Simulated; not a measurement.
## One crystal, many levels of theory: MgI2 (layers cut from the bulk crystal)

What gap does each level of theory give for MgI2 (layers cut from the bulk crystal), and in what time?

Calculated with an electronic-structure code; density functionals, hybrids and G0W0, plane waves, PAW.

## Step 1: Starting point

The cell holds 6 atoms: 4 I and 2 Mg. Cell: a = 4.130 Å, b = 4.130 Å, c = 43.600 Å, α = 90.0°, β = 90.0°, γ = 120.0°. It derives from MgI2. Regions: layer 1, 3 atoms (2 I and 1 Mg); layer 2, 3 atoms (2 I and 1 Mg). Vacuum lies along c.

The structure was relaxed with PBE-D3(BJ). At the settings of the band run the largest force is still 0.10 eV/Å. The runs that relaxed it are not among those shown. Spin-orbit coupling is left out unless a step names it. The Coulomb interaction is cut off across the vacuum.

The logs state that the PAW files were generated under PBE.

## Step 2: PBE on the 6×6×1 mesh

Levels along a band path and on the mesh show where this functional puts the band edges.

This step: DFT, PBE, plane waves, PAW; PAW set soft_1.

input.yaml reads:

```yaml
crystal:
  lattice:
    - [4.1296737087, 0.0, 0.0]
    - [-2.0648368543, 3.576402341, 0.0]
    - [0.0, 0.0, 43.6]
  atoms:
    - { symbol: I, position: [0.6666666667, 0.3333333333, 0.3829701957] }
    - { symbol: Mg, position: [0.0, 0.0, 0.421527199] }
    - { symbol: I, position: [0.3333333333, 0.6666666667, 0.4599921761] }
    - { symbol: I, position: [0.6666666667, 0.3333333333, 0.5400078239] }
    - { symbol: Mg, position: [0.0, 0.0, 0.578472801] }
    - { symbol: I, position: [0.3333333333, 0.6666666667, 0.6170298043] }
  periodic: [true, true, false]
kpoints:
  mp_grid: { grid: [6, 6, 1] }
  band_path:
    path:
      - [0, 0, 0]
      - [0.5, 0, 0]
      - [0.3333333333333, 0.3333333333333, 0]
      - [0, 0, 0]
    npoints: 10
hamiltonian:
  xc: pbe
  pseudopotentials: { kind: paw, paw: { folder: soft_1 } }
scf:
  occupations: { method: fermi_dirac, width: 0.02 }
  n_extra_bands: 6
output:
  eigenvalues: true
  forces: true
  stress: true
  write_density: true
  write_potential: true
  elf: true
  volumetric_format: npy
```

Started as:

```console
$ dft run input.yaml --threads 3 --pin off --max-ram 92160MiB --backend cuda --events-out ev --progress --plain --runs-dir out --devices 1 --max-vram 13GiB
```

Numbers of over 12 decimals in the logs are rounded to 6 here.

The program printed:

```text
scf.n_extra_bands = 6 over 44 filled bands (N_el = 88.0): the run solves 50 bands
GPUs: using 1 of 1 available (devices: 1).
Engine: dft, x86_64-unknown-linux-gnu
Pseudopotentials: kind: paw
Pseudopotential: I, paw, valence charge 17, recommended cutoff 420 eV (normal), soft_1/I.paw
Pseudopotential: Mg, paw, valence charge 10, recommended cutoff 420 eV (normal), soft_1/Mg.paw
Functional definition: PBE
  parameter kappa = 0.804
  parameter beta = 0.066725
  exchange = pbe_x(kappa = kappa, mu = beta*pi^2/3)
  correlation = pbe_c(beta = beta)
device memory: the entry about to start is reckoned to put 6.1 GiB on a device that reports 51.3 GiB free (of which the cap on the GPU budget leaves the run 13.0 GiB)
GPU FFT provider: cuFFT
GPU libraries: cuBLAS 13.8.2, cuFFT 12.4.0, cuSOLVER 12.3.4
Crystal: 6 atoms, lattice volume = 643.945 Å³
Basis set: ecut = 420 eV, 12409 PW (Γ), exchange–correlation on 60×60×600 points (8 copies of the dense FFT grid, shifted against one another)
Bands: 50, of which v1, the nominal top of the filled ones, is band 44 counted from 1 (43 counted from 0)
Symmetry: 12 space group operations
Space group: P-3m1 (ITA 164), of the structure as read, at distance tolerance 8.6e-5 Å
k-points: 7 of 36
Non-local potential: I, projectors of the file, l = 0: 2, l = 1: 2, l = 2: 2, l = 3: 1
Non-local potential: Mg, projectors of the file, l = 0: 3, l = 1: 2, l = 2: 1
PAW form: soft (Blöchl's): semilocal exchange-correlation on the pseudo side does not see the compensation charge
PAW one-centre angular grid: I, 590 points (default); XC on 64 Gauss nodes
PAW one-centre angular grid: Mg, 110 points (default); XC on 64 Gauss nodes
Initial density: superposition of atomic densities (neutral atoms: chi_scale 0, normalization atom)
Initial wavefunctions: pseudopotential atomic-orbital guess
GPU buffer pool allocated for 270000 grid points (all kernels)
GPU transforms: local potential and band sums: pruned to the plane-wave sphere, on 27×27×300
Functional: x = pbe(κ = 0.804, μ = 0.219515), c = pbe(β = 0.066725)
iter 1 solved again at ethr=1.24e-3 eV; its pass at ethr=3.10e-3 eV (dr2=1.09e0 eV) is discarded
SCF iter   1: F=—  HF=-33906.239088 eV  |F-HF|=—  |Δ(HF+E_count)|=         —  Δρ=9.33e-3  dr2=1.07e0  ethr=1.24e-3  ⟨swp⟩=2.0  Hψ=2835  notcnv=0
preconditioner: auto → Resta (q_TF=auto, 1.958 Å⁻¹)  ε∞=1.7  [insulator: Δε(μ)=3.927 eV  Ē_g=9.688 eV  σ=0.020 eV  W_gap=1.00  n_scr=92 (ndim 8)  ℏωp=8.3 eV  f_vac=0.679  D(μ)=0.00/eV (n_scr^D=0)  ε∞_Penn≈1.7  vacuum switching on, ρ_ref=6.8e-3 e/Å³]
SCF iter   2: F=—  HF=-33906.002466 eV  |F-HF|=—  |Δ(HF+E_count)|=   2.37e-1  Δρ=4.60e-3  dr2=1.72e-1  ethr=1.22e-3  ⟨swp⟩=4.0  Hψ=551  notcnv=0  defer=1
SCF iter   3: F=—  HF=-33905.988691 eV  |F-HF|=—  |Δ(HF+E_count)|=   1.38e-2  Δρ=1.47e-3  dr2=2.61e-2  ethr=1.95e-4  ⟨swp⟩=4.7  Hψ=651  notcnv=0
SCF iter   4: F=—  HF=-33905.986520 eV  |F-HF|=—  |Δ(HF+E_count)|=   2.17e-3  Δρ=4.56e-4  dr2=1.62e-3  ethr=2.96e-5  ⟨swp⟩=4.6  Hψ=679  notcnv=0
SCF iter   5: F=—  HF=-33905.986602 eV  |F-HF|=—  |Δ(HF+E_count)|=   8.21e-5  Δρ=1.17e-4  dr2=1.29e-4  ethr=1.85e-6  ⟨swp⟩=3.0  Hψ=589  notcnv=0
SCF iter   6: F=—  HF=-33905.986660 eV  |F-HF|=—  |Δ(HF+E_count)|=   5.78e-5  Δρ=5.18e-5  dr2=7.86e-5  ethr=1.47e-7  ⟨swp⟩=3.7  Hψ=765  notcnv=0
SCF iter   7: F=—  HF=-33905.987009 eV  |F-HF|=—  |Δ(HF+E_count)|=   3.49e-4  Δρ=1.44e-5  dr2=1.00e-6  ethr=8.93e-8  ⟨swp⟩=2.3  Hψ=427  notcnv=0
SCF iter   8: F=—  HF=-33905.987010 eV  |F-HF|=—  |Δ(HF+E_count)|=   9.09e-7  Δρ=3.45e-6  dr2=1.39e-7  ethr=1.14e-10  ⟨swp⟩=22.0  Hψ=3881  notcnv=0
SCF iter   9: F=-33905.987010 eV  HF=-33905.987010 eV  |F-HF|=1.96e-9  |Δ(HF+E_count)|=   1.20e-7  Δρ=6.01e-7  dr2=8.92e-9  ethr=1.14e-10  ⟨swp⟩=15.1  Hψ=3532  notcnv=0
SCF 1 converged in 9 iterations: F = -33905.987010 eV  dr2 = 8.92e-9
[...]
device memory: the entry about to start is reckoned to put 4.4 GiB on a device that reports 41.5 GiB free (of which the cap on the GPU budget leaves the run 13.0 GiB)
NSCF: frozen V_eff on 31 k-points
SCF converged after 9 iterations
Free energy (F): -33905.987010 eV
Harris-Foulkes:  -33905.987010 eV  (|F-HF|=1.96e-9)
Internal energy: -33905.987010 eV  (E = F + TS)
E sigma→0 (E₀):  -33905.987010 eV
Fermi energy:    -4.535614 eV
--- Per-component energies (eV) ---
  E_band       = -3232.889105
  E_kinetic    = 778.887274
  E_local      = -323978.517043  (includes V_loc(G=0)·N_el)
  E_nonlocal   = 853.824241
  E_hartree    = 160517.950738
  E_xc         = -485.385456
  E_vxc        = -513.564375  (∫ρ·V_xc dr)
  E_paw        = -19741.112022  (= ΣΔE_a)
  E_vpaw       = -1409.434715  (= ΣTr[D̂ρ^β])
  E_aug_tail   = -0.010281  (compensation charges beyond the density's cutoff)
  E_ewald      = 148148.375539
  E_smearing   = -0.000000  (= −TS)
  E_closure    = -0.000000  (closes the sum)
  Σ components = -33905.987010   (vs F -33905.987010, Δ=0.00e0)
--- Forces (eV/Å), atoms counted from 1 ---
  atom   1  I      0.00000000    -0.00000000    -0.09672562
  atom   2  Mg     0.00000000     0.00000000    -0.02757615
  atom   3  I     -0.00000000     0.00000000    -0.00906965
  atom   4  I      0.00000000    -0.00000000     0.00906965
  atom   5  Mg     0.00000000    -0.00000000     0.02757615
  atom   6  I     -0.00000000     0.00000000     0.09672562
  max |Σ_I F_I| component: 1.39e-17 eV/Å
--- 2D stress c σ (N/m, compression-positive) ---
        1.911063      -0.000000       0.000000
       -0.000000       1.911063       0.000000
        0.000000       0.000000       0.000000
  P = ½ c Tr σ = 1.9111 N/m
--- Band table (eV; the first three rows and the last of 7) ---
  k-point 0: bands = [... 40 lower, -6.3799, -6.3799, -6.3310, -6.3310, -2.3790, -1.8906 (-1.8906°), -1.4175 (-1.4175°), -1.3801 (-1.3801°), ... 2 higher]
  k-point 1: bands = [... 40 lower, -6.8935, -6.6034, -6.4897, -6.4078, -1.6466 (-1.6466°), -1.5078 (-1.5078°), -0.8490 (-0.8490°), -0.7090 (-0.7091°), ... 2 higher]
  k-point 2: bands = [... 40 lower, -7.0556, -6.8275, -6.7610, -6.6460, -2.3515, -2.1665, -1.0376, -0.7254, ... 2 higher]
  k-point 6: bands = [... 40 lower, -7.3535, -7.3535, -6.9957, -6.9957, -2.1847, -1.6992, -0.2660, -0.2660, ... 2 higher]
  ° read free of the cell's end (the report's vacuum.weakly_bound_levels)
```

Wall time 10 s (1 × NVIDIA H100 80GB HBM3 (shared by 6 runs) with 3 threads of AMD EPYC 7R13 (Zen 3), shared host); peak memory 1.2 GiB; 19 s of CPU time.

Numbers from this step:

- filled bands: 44
- gap: 3.597 eV
- valence top at: Γ
- conduction bottom at: M
- least direct gap: 3.952 eV
- cell height: 43.60 Å
- thickness between outer atoms: 10.20 Å
- ionisation potential (top face): 6.331 eV
- electron affinity (top face): 2.734 eV

Over mesh and path the gap is 3.597 eV, from k = Γ to k = (0.500, 0.000, 0.000). The least direct gap found is 3.952 eV, at k = Γ.

## Step 3: PBE+SOC on the 6×6×1 mesh

This run has two-component orbitals with spin-orbit coupling.

This step: DFT, PBE with spin-orbit coupling, plane waves, PAW; PAW set soft_1.

input.yaml: that of step 2 with these lines changed.

```diff
@@ -16,14 +16,13 @@
   band_path:
-    path:
-      - [0, 0, 0]
-      - [0.5, 0, 0]
-      - [0.3333333333333, 0.3333333333333, 0]
-      - [0, 0, 0]
-    npoints: 10
+    path: [[0.0, 0.0, 0.0], [0.5, 0.0, 0.0], [0.3333333333, 0.3333333333, 0.0]]
+    npoints: 1
 hamiltonian:
   xc: pbe
-  pseudopotentials: { kind: paw, paw: { folder: soft_1 } }
+  pseudopotentials: { kind: paw_fr, paw: { folder: soft_1 } }
 scf:
-  occupations: { method: fermi_dirac, width: 0.02 }
-  n_extra_bands: 6
+  occupations: { method: fixed }
+  n_extra_bands: 12
+magnetization:
+  noncollinear: true
+  spin_orbit: true
 output:
@@ -32,5 +31 @@
   stress: true
-  write_density: true
-  write_potential: true
-  elf: true
-  volumetric_format: npy
```

The program printed:

```text
[...]
GPUs: using 1 of 1 available (devices: 1).
[...]
non-collinear run that drives no moment, with spin-orbit: no starting moment large enough to seed its density (crystal.atoms[].spin), no starting occupations that ask for one, no magnetisation constraint and no magnetic field, so the semilocal B_xc is pinned to zero
[...]
GPU FFT provider: cuFFT
GPU libraries: cuBLAS 13.8.2, cuFFT 12.4.0, cuSOLVER 12.3.4
Crystal: 6 atoms, lattice volume = 643.945 Å³
Basis set: ecut = 420 eV, 12409 PW (Γ), exchange–correlation on 60×60×600 points (8 copies of the dense FFT grid, shifted against one another)
Bands: 100, of which v1, the nominal top of the filled ones, is band 88 counted from 1 (87 counted from 0)
Symmetry: 12 space group operations + 12 with time reversal
[...]
k-points: 7 of 36
[...]
atom   5  Mg     0.00000000    -0.00000000     0.02754916
  atom   6  I     -0.00000000     0.00000000     0.10831346
  max |Σ_I F_I| component: 2.17e-18 eV/Å
--- 2D stress c σ (N/m, compression-positive) ---
        2.004575      -0.000000       0.000000
       -0.000000       2.004575       0.000000
        0.000000       0.000000       0.000000
  P = ½ c Tr σ = 2.0046 N/m
--- Band table (eV; the first three rows and the last of 7) ---
  k-point 0: bands = [... 84 lower, -6.0163, -6.0163, -5.9654, -5.9654, -2.3662, -2.3662, -1.8771 (-1.8771°), -1.8771 (-1.8771°), ... 8 higher]
  k-point 1: bands = [... 84 lower, -6.3271, -6.3271, -6.1605, -6.1605, -1.6364 (-1.6364°), -1.6364 (-1.6364°), -1.4989 (-1.4989°), -1.4989 (-1.4989°), ... 8 higher]
  k-point 2: bands = [... 84 lower, -6.5623, -6.5623, -6.4063, -6.4063, -2.3416, -2.3416, -2.1568, -2.1568, ... 8 higher]
  k-point 6: bands = [... 84 lower, -7.0386, -7.0386, -6.8604, -6.8604, -2.1818, -2.1818, -1.6991, -1.6991, ... 8 higher]
  ° read free of the cell's end (the report's vacuum.weakly_bound_levels)
[key lines of the parts left out:]
SCF converged after 9 iterations
Magnetization: |M| = 0.0000 μB,  M = (+0.0000, +0.0000, +0.0000) μB
Free energy (F): -33918.209772 eV
Fermi energy:    -5.965376 eV
```

Run time: 6.9 s. Hardware: 1 × NVIDIA H100 80GB HBM3 (shared by 6 runs) with 3 threads; peak memory 1.2 GiB; 10 s of CPU time.

This step gave:

```yaml
gap: 3.242 eV
valence_top_at: Γ
conduction_bottom_at: M
least_direct_gap: 3.599 eV
cell_height: 43.60 Å
thickness_between_outer_atoms: 10.20 Å
ionisation_potential_top_face: 5.965 eV
electron_affinity_top_face: 2.723 eV
```

Over mesh and listed points the gap is 3.242 eV, from k = Γ to k = (0.500, 0.000, 0.000). The least direct gap found is 3.599 eV, at k = Γ. PBE+SOC against PBE: 3.242 − 3.597 = −0.355 eV, with the same mesh, set of files (read in its fully relativistic form for the spin-orbit run) and cutoff, and both edges at the same k points. The spin-orbit run sees mesh and listed points alone, so its gap is an upper bound: the coupling can move an edge off these points, and the change over the zone, its sign included where it is small, is not known.

## Step 4: HSE06 on the 6×6×1 mesh

HSE06 mixes in a quarter of exact exchange at short range.

This step: DFT, HSE06, plane waves, PAW; PAW set soft_1.

input.yaml: that of step 3 with these lines changed.

```diff
@@ -19,13 +19,12 @@
 hamiltonian:
-  xc: pbe
-  pseudopotentials: { kind: paw_fr, paw: { folder: soft_1 } }
+  xc: hse06
+  pseudopotentials: { kind: paw, paw: { folder: soft_1 } }
 scf:
   occupations: { method: fixed }
-  n_extra_bands: 12
-magnetization:
-  noncollinear: true
-  spin_orbit: true
+  n_extra_bands: 6
 output:
   eigenvalues: true
-  forces: true
-  stress: true
+  write_density: true
+  write_potential: true
+  elf: true
+  volumetric_format: npy
```

The program printed:

```text
[...]
GPUs: using 1 of 1 available (devices: 1).
[...]
davidson cushion auto → on  (no smearing: the cushion is to keep the highest requested band from converging to the state above it; pin scf.eigensolver.cushion to override)
[...]
GPU FFT provider: cuFFT
GPU libraries: cuBLAS 13.8.2, cuFFT 12.4.0, cuSOLVER 12.3.4
Crystal: 6 atoms, lattice volume = 643.945 Å³
Basis set: ecut = 420 eV, 12409 PW (Γ)
[...]
k-point 0: bands = [... 40 lower, -7.0479, -7.0479, -6.9944, -6.9944, -2.0195, -1.5287, -1.1046, -1.0598, ... 2 higher]
  k-point 1: bands = [... 40 lower, -7.6036, -7.2898, -7.1652, -7.0773, -1.2680, -1.1297, -0.5410, -0.4295, ... 2 higher]
  k-point 2: bands = [... 40 lower, -7.7786, -7.5324, -7.4577, -7.3345, -2.0370, -1.8504, -0.7559, -0.3962, ... 2 higher]
  k-point 6: bands = [... 40 lower, -8.0970, -8.0970, -7.7155, -7.7155, -1.8713, -1.3371, 0.0727, 0.0727, ... 2 higher]
  the weakly bound empty levels are not read free of the cell's end (exact_exchange)
[key lines of the parts left out:]
Free energy (F): -33925.801610 eV
Fermi energy:    -6.994443 eV
```

It took 39 s on 1 × NVIDIA H100 80GB HBM3 (shared by 6 runs) with 3 threads; peak memory 1.9 GiB.

This step gave:

```
gap                             : 4.554 eV
valence top at                  : Γ
conduction bottom at            : M
least direct gap                : 4.975 eV
ionisation potential (top face) : 6.994 eV
electron affinity (top face)    : 2.440 eV
exact-exchange fraction         : 0.25
```

Over mesh and listed points the gap is 4.554 eV, from k = Γ to k = (0.500, 0.000, 0.000). The least direct gap found is 4.975 eV, at k = Γ. HSE06 against PBE: 4.554 − 3.597 = +0.957 eV, with the same mesh, files and cutoff, and both edges at the same k points. The program's warnings for this run: xc potential rough in thin density.

(Part 1 of 2 ends here.)

[Paths, hosts, dates, memory and timing lines, banners, echoed tables and standing remarks are left out of the program output.]

[Logs are printed without paths, hosts, clocks, repeated set-up lines and the standing remarks that a program may print on its own settings, such as how far it seeks lower states.]

[Runs of the session that timed out or met a known fault of the program may be left out.]

[Cells called generated may have been cut or substituted from an entry of the Crystallography Open Database or the Materials Project.]

[Hosts, paths, dates, database ids (printed as entryN), source tags and the programs' standing remarks are cut or masked in the printed files.]
